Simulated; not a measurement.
# GaBO3 (R-3c):H_O, thermodynamic levels from a 80-atom cell

Charge states of H_O in GaBO3 (R-3c), set against the band edges. Model: a cell of 80 host atoms with 1 O taken out and 1 H put in.

Main program and level: unnamed code; place-levels on PBEsol runs: charge-transition levels and formation energies with image-charge correction and potential alignment at the atomic sites.

### Step 1. The starting structure

The cell holds 80 atoms: 16 Ga, 16 B, 47 O and 1 H. Cell: a = 10.832 Å, b = 10.832 Å, c = 10.832 Å, α = 50.1°, β = 50.1°, γ = 50.1°. It derives from GaBO3 (space group R-3c). Nearest the centre at fractional (0.625, 0.474, 0.276): H46 at 0.00 Å, B63 at 1.38 Å, Ga72 at 1.99 Å, Ga41 at 1.99 Å, O77 at 2.39 Å, O25 at 2.39 Å, O68 at 2.75 Å, O28 at 2.75 Å.

The host's dielectric constants go in as inputs: (3.90, 3.90, 3.48) for the electrons alone, (10.39, 10.39, 11.08) with the ions, from a response run on this crystal (DFPT, PBEsol) at that run's own cell.

The cell's shortest repeat is 9.2 Å.

### Step 2. What was run first

A transition level is the Fermi level at which two charge states cost the same, so each charge needs its own total energy, at its own relaxed structure.

Each atom starts 0.05 Å or so off its site in a random direction: a symmetric start keeps its symmetry, and would miss off-centre moves and Jahn–Teller distortions. Forces are taken at one point at (¼, ¼, ¼). The cell holds 1 electron more than the neutral one, with a uniform background that keeps it neutral on the whole.

The sampling was tested on the host first: at the k-points planned (1x1x1 shifted 0.25 0.25 0.25) its energy lies 0.011 eV an atom from the dense-mesh value, under the bound of 0.02 eV set for this test; that bounds the host's error, not the defect's.

One of the inputs; charge, spin and start change from state to state.

Contents of qm1.relax/input.yaml:

```yaml
crystal:
  lattice:
    - [4.58490462, 2.64709591, 9.44984534]
    - [-4.58490462, 2.64709591, 9.44984534]
    - [0.0, -5.29419183, 9.44984534]
  atoms:
    - { symbol: Ga, position: [0.25, 0.25, 0.25] }
    - { symbol: Ga, position: [0.0, 0.0, 0.0] }
[... 1 atom line left out ...]
    - { symbol: B, position: [0.375, 0.375, 0.375] }
[... 10 atom lines left out ...]
    - { symbol: O, position: [0.47446154, 0.27553846, 0.625] }
[... 6 atom lines left out ...]
    - { symbol: Ga, position: [0.0, 0.5, 0.0] }
[... 2 atom lines left out ...]
    - { symbol: O, position: [0.47446154, 0.77553846, 0.125] }
[... 1 atom line left out ...]
    - { symbol: O, position: [0.27553846, 0.625, 0.47446154] }
    - { symbol: O, position: [0.375, 0.52553846, 0.22446154] }
[... 12 atom lines left out ...]
    - { symbol: Ga, position: [0.75, 0.25, 0.25] }
[... 2 atom lines left out ...]
    - { symbol: B, position: [0.875, 0.375, 0.375] }
    - { symbol: O, position: [0.97446154, 0.27553846, 0.125] }
    - { symbol: H, position: [0.625, 0.47446154, 0.27553846] }
    - { symbol: O, position: [0.77553846, 0.125, 0.47446154] }
[... 1 atom line left out ...]
    - { symbol: O, position: [0.72446154, 0.375, 0.02553846] }
    - { symbol: O, position: [0.52553846, 0.22446154, 0.375] }
[... 2 atom lines left out ...]
    - { symbol: B, position: [0.625, 0.125, 0.625] }
[... 5 atom lines left out ...]
    - { symbol: O, position: [0.72446154, 0.375, 0.52553846] }
[... 3 atom lines left out ...]
    - { symbol: B, position: [0.625, 0.625, 0.125] }
[... 4 atom lines left out ...]
    - { symbol: O, position: [0.875, 0.52553846, 0.22446154] }
[... 1 atom line left out ...]
    - { symbol: O, position: [0.52553846, 0.72446154, 0.375] }
[... 1 atom line left out ...]
    - { symbol: Ga, position: [0.5, 0.5, 0.5] }
[... 4 atom lines left out ...]
    - { symbol: O, position: [0.77553846, 0.625, 0.97446154] }
[... 2 atom lines left out ...]
    - { symbol: O, position: [0.52553846, 0.72446154, 0.875] }
  host:
    repeats: [2, 2, 2]
    atoms:
      - { symbol: Ga, position: [0.5, 0.5, 0.5] }
      - { symbol: Ga, position: [0.0, 0.0, 0.0] }
      # ... 8 more atoms of the perfect host
total_charge: -1
basis:
  ecutwfc: 420
  xc_grid: 2
hamiltonian:
  xc: pbesol
kpoints:
  mp_grid: { grid: [1, 1, 1], shift: [0.25, 0.25, 0.25] }
scf:
  occupations: { method: fixed }
  max_iter: 80
output:
  forces: true
  charged_corrections:
    epsilon: [3.9, 3.9, 3.48]
    static_epsilon: [10.39, 10.39, 11.08]
    defect_position: [0.625, 0.474462, 0.275538]
relax:
  f_tol: 0.02
  max_steps: 80
  random_displacement: { amplitude: 0.05, seed: 3139 }
checkpoint:
  write: "../qm1.relax.run"
  compress: false
  write_wavefunctions: true
  write_every: 100000
```

Launch:

```sh
> dft run input.yaml --threads 4 --pin off --max-ram 7536MiB --backend cpu --events-out ev --progress --plain --runs-dir out
```

Defect states can disperse in a cell of this size, so the energy is taken again at a 2×2×2 shifted mesh, on the relaxed structure.

The run of this state that the levels use, under PBEsol:

Contents of qm1.point/input.yaml:

```yaml
crystal:
  checkpoint: "../qm1.relax.run"
  host: checkpoint
total_charge: -1
basis:
  ecutwfc: 420
  xc_grid: 2
hamiltonian:
  xc: pbesol
kpoints:
  mp_grid: { grid: [2, 2, 2], shift: [0.5, 0.5, 0.5] }
scf:
  occupations: { method: fermi_dirac, width: 0.01 }
  max_iter: 80
output:
  forces: true
  eigenvalues: true
  charged_corrections:
    epsilon: [3.9, 3.9, 3.48]
    static_epsilon: [10.39, 10.39, 11.08]
    defect_position: [0.625, 0.474462, 0.275538]
  eigenstates: { localisation: true }
  populations: true
  band_densities: [{ bands: [v1, v1] }, { bands: [c1, c1] }]
  write_density: true
  write_potential: true
  volumetric_format: npy
checkpoint:
  read: "../qm1.relax.run"
  write: "../qm1.point.run"
  compress: false
  write_wavefunctions: false
  write_every: 100000
```

Relaxations under PBEsol at one point at (¼, ¼, ¼); times on 4 threads of Arm Neoverse V2, shared host:

```tsv
charge	moment (μB)	occupations	outcome	steps	largest displacement against the far atoms (Å)	time
−1	0	fixed	converged	21	0.93	3.2 min
0	1	fixed	converged	7	0.24	2.4 min
+1	0	fixed	converged	7	0.20	67 s
+2	1	fixed	not converged	-	-	1.8 min
+2	1	fermi-dirac	converged	6	0.20	3.8 min
```

Single points under PBEsol at a 2×2×2 shifted mesh; times on 4 threads of Arm Neoverse V2, shared host:

```tsv
charge	moment (μB)	occupations	outcome	time
−1	0	fermi-dirac	converged	73 s
0	1	fermi-dirac	converged	3 min
+1	0	fermi-dirac	converged	65 s
+2	1	fermi-dirac	converged	3.3 min
```

Distances (Å) from H46 to the nearest atoms after relaxation with PBEsol:

```tsv
charge	moment (μB)	1.	2.	3.	4.	5.	6.
−1	0	B 1.31	Ga 1.74	O 2.15	O 2.17	O 2.18	O 2.36
0	1	B 1.25	O 2.23	O 2.23	Ga 2.29	Ga 2.30	O 2.62
+1	0	B 1.27	O 2.24	O 2.24	Ga 2.29	Ga 2.29	O 2.63
+2	1	B 1.27	O 2.25	O 2.25	Ga 2.28	Ga 2.28	O 2.63
```

### Step 3. Placing the levels, PBEsol

A charged cell interacts with its images and the background, and its potential has another zero than the host's. place-levels removes the first by a point-charge model, screened by the static dielectric constant since the ions have relaxed around the charge, and the second by comparing potentials at atoms far from the defect.

The host is a run of the defect-free crystal in the same cutoffs, grids and k-points, so that basis and sampling errors cancel in part in the differences. Its band edges come from a run of the primitive cell that searches the zone for them. Chemical potentials are energies per atom of O (O2 molecule) and H (H2 molecule), run with the same functional and cutoff.

Contents of levels.point.yaml:

```yaml
host:
  run: host.point.run
  levels_from: { run: edges.point.run }
states: [qm1.point.run, q0_M1.point.run, qp1.point.run, qp2_M1.point.run]
geometry_from:
  qm1.point.run: qm1.relax.run
  q0_M1.point.run: q0_M1.relax.run
  qp1.point.run: qp1.relax.run
  qp2_M1.point.run: qp2_M1.relax_smeared.run
  host.point.run: host.relax.run
chemical_potentials:
  O:
    energy: -558.282649
    dataset: "<sha256 of the dataset>"
  H:
    energy: -15.609288
    dataset: "<sha256 of the dataset>"
epsilon: [3.9, 3.9, 3.48]
static_epsilon: [10.39, 10.39, 11.08]
vertical:
  - { from: qm1.point.run, to: qm1.point_neutral.run }
  - { from: qp1.point.run, to: qp1.point_neutral.run }
  - { from: qp2_M1.point.run, to: qp2_M1.point_neutral.run }
```

Launch:

```sh
> dft place-levels levels.point.yaml -- --threads 4 --pin off --max-ram 7536MiB
```

Numbers of over 12 decimals in the logs are rounded to 6 here.

Log:

```text
[... repeated set-up lines and file paths are left out, and long positions are rounded to six places ...]
(+2/+1) 0.000 eV above the valence edge (-0.411 eV without the band-filling correction), 4.166 eV under the conduction edge
(+1/0) 4.166 eV above the valence edge (+4.346 eV without the band-filling correction), 0.000 eV under the conduction edge; not on the lower envelope
(0/-1) 3.927 eV above the valence edge (+3.747 eV without the band-filling correction), 0.238 eV under the conduction edge; not on the lower envelope
(+1/-1) 4.047 eV above the valence edge, 0.119 eV under the conduction edge: charges between them are lowest nowhere
formation energy of charge +2: +2.178 eV with the Fermi level at the valence edge
formation energy of charge +1: +2.178 eV with the Fermi level at the valence edge
formation energy of charge 0: +6.344 eV with the Fermi level at the valence edge
formation energy of charge -1: +10.271 eV with the Fermi level at the valence edge
vertical -1 to 0: no energy, since no alignment is typed
  the change from vertical[0].from (qm1.point.run) to vertical[0].to (qm1.point_neutral.run): by its potential at epsilon [3.9, 3.9, 3.48] it stands at 0.590 0.533 0.309, with an rms radius of about 1.9 Å (1.0 1.1 1.2 Å across the planes of the cell's [...]
vertical +1 to 0: no energy, since no alignment is typed
  the change from vertical[1].from (qp1.point.run) to vertical[1].to (qp1.point_neutral.run): by its potential at epsilon [3.9, 3.9, 3.48] it stands at 0.625 0.379 0.371, with an rms radius of about 3.7 Å (2.0 2.2 2.2 Å across the planes of the cell's [...]
vertical +2 to 0: no energy, since no alignment is typed
  the change from vertical[2].from (qp2_M1.point.run) to vertical[2].to (qp2_M1.point_neutral.run): by its potential at epsilon [3.9, 3.9, 3.48] it stands at 0.627 0.354 0.399, with an rms radius of about 4.9 Å (2.7 2.8 2.8 Å across the planes of the cell's [...]
  edges by pbesol of host.levels_from (edges.point.run), its mesh sampled to repeats of 32.09 Å (the valence edge +0.043 eV and the conduction edge -0.057 eV from those of the host's own run), gap 4.166 eV; the host is sampled to repeats of 18.34 Å
  the defect's cells are sampled to repeats of 18.34 Å, like sampling
  charge +2: -88777.5065 eV with its correction of +0.322 eV, at epsilon [10.39, 10.39, 11.08], aligned at sites: -0.2794 eV, mean over 35 atomic sites at or beyond 4.58 Å from the host's site at [0.6250, 0.4744, 0.2756] by the defect at [0.6250, 0.4745, [...]
  states[3] (qp2_M1.point.run): levels filled in part (TS 0.013 eV): its energy is of no whole electron's
  charge +1: -88770.3076 eV with its correction of +0.071 eV, at epsilon [10.39, 10.39, 11.08], aligned at sites: -0.1495 eV, mean over 35 atomic sites at or beyond 4.58 Å from the host's site at [0.6250, 0.4744, 0.2756] by the defect at [0.6250, 0.4745, [...]
  charge 0: +0.000 eV for its dipole among its images, +0.000 omitted
  states[1] (q0_M1.point.run): levels filled in part (TS 0.002 eV): its energy is of no whole electron's
  charge -1: -88746.9939 eV with its correction of +0.567 eV, at epsilon [10.39, 10.39, 11.08], aligned at sites: -0.0776 eV, mean over 35 atomic sites at or beyond 4.58 Å from the host's site at [0.6250, 0.4744, 0.2756] by the defect at [0.6250, 0.4745, [...]
  of states[3] (qp2_M1.point.run): it parts from the run at its places by a charge that spreads by about 2.8 Å along one vector (1.3 Å or more is wide), by its potential at epsilon [3.9, 3.9, 3.48], taken for that of held ions (one typed too small widens it), [...]
  of states[2] (qp1.point.run): it parts from the run at its places by a charge that spreads by about 2.2 Å along one vector (1.3 Å or more is wide), by its potential at epsilon [3.9, 3.9, 3.48], taken for that of held ions (one typed too small widens it), [...]
  of states[1] (q0_M1.point.run): a band-filling correction moves a carrier to the host's band edge, which changes its energy by -0.180 eV; its displacements don't fall off away from the defect: farther atoms stand 0.029 Å off the host's places. [...]
  of states[0] (qm1.point.run): the far atoms show a dipole or second moment of the defect's charge, for which the correction takes or leaves out 0.292 eV: further moments aren't read, and the relaxed atoms' own pattern can pass for one, so compare a larger [...]
  of vertical[0].from (qm1.point.run): its displacements don't fall off away from the defect: farther atoms stand 0.033 Å off the host's places. [...]
  of vertical[0].to (qm1.point_neutral.run): its displacements don't fall off away from the defect: farther atoms stand 0.033 Å off the host's places. [...]
  of vertical[1].from (qp1.point.run): its displacements don't fall off away from the defect: farther atoms stand 0.032 Å off the host's places. [...]
  vertical[1].to (qp1.point_neutral.run): levels filled in part (TS 0.003 eV): its energy is of no whole electron's
  of vertical[1].to (qp1.point_neutral.run): its displacements don't fall off away from the defect: farther atoms stand 0.032 Å off the host's places. [...]
  vertical[2].from (qp2_M1.point.run): levels filled in part (TS 0.013 eV): its energy is of no whole electron's
  of vertical[2].from (qp2_M1.point.run): its displacements don't fall off away from the defect: farther atoms stand 0.031 Å off the host's places. [...]
  vertical[2].to (qp2_M1.point_neutral.run): levels filled in part (TS 0.003 eV): its energy is of no whole electron's
  of vertical[2].to (qp2_M1.point_neutral.run): its displacements don't fall off away from the defect: farther atoms stand 0.031 Å off the host's places. [...]
```

It took 0.43 s on 4 threads of Arm Neoverse V2, shared host.

Under PBEsol the gap is 4.17 eV, (+2/+1) 0.00 (with band filling), (+1/0) 4.17 (with band filling), (0/−1) 3.93 (with band filling) eV; the steps are inverted, so the lowest state changes at (+1/−1) 4.05 eV.

[end of part 1 of 2]

[Logs are printed without paths, hosts, clocks, repeated set-up lines and the standing remarks that a program may print on its own settings, such as how far it seeks lower states.]

[Hosts, paths, dates, database ids (printed as entryN), source tags and the programs' standing remarks are cut or masked in the printed files.]

[Where a table of states has a column of steps, it counts the stored structures, which are thinned; the runs took as many ionic steps or more.]

[A defect's name tells the site on which it was built; relaxed atoms can leave that site.]

[For some hosts the program warned that the k-mesh of the response run may be too coarse for force constants and the static dielectric constant; such warnings are not shown here.]
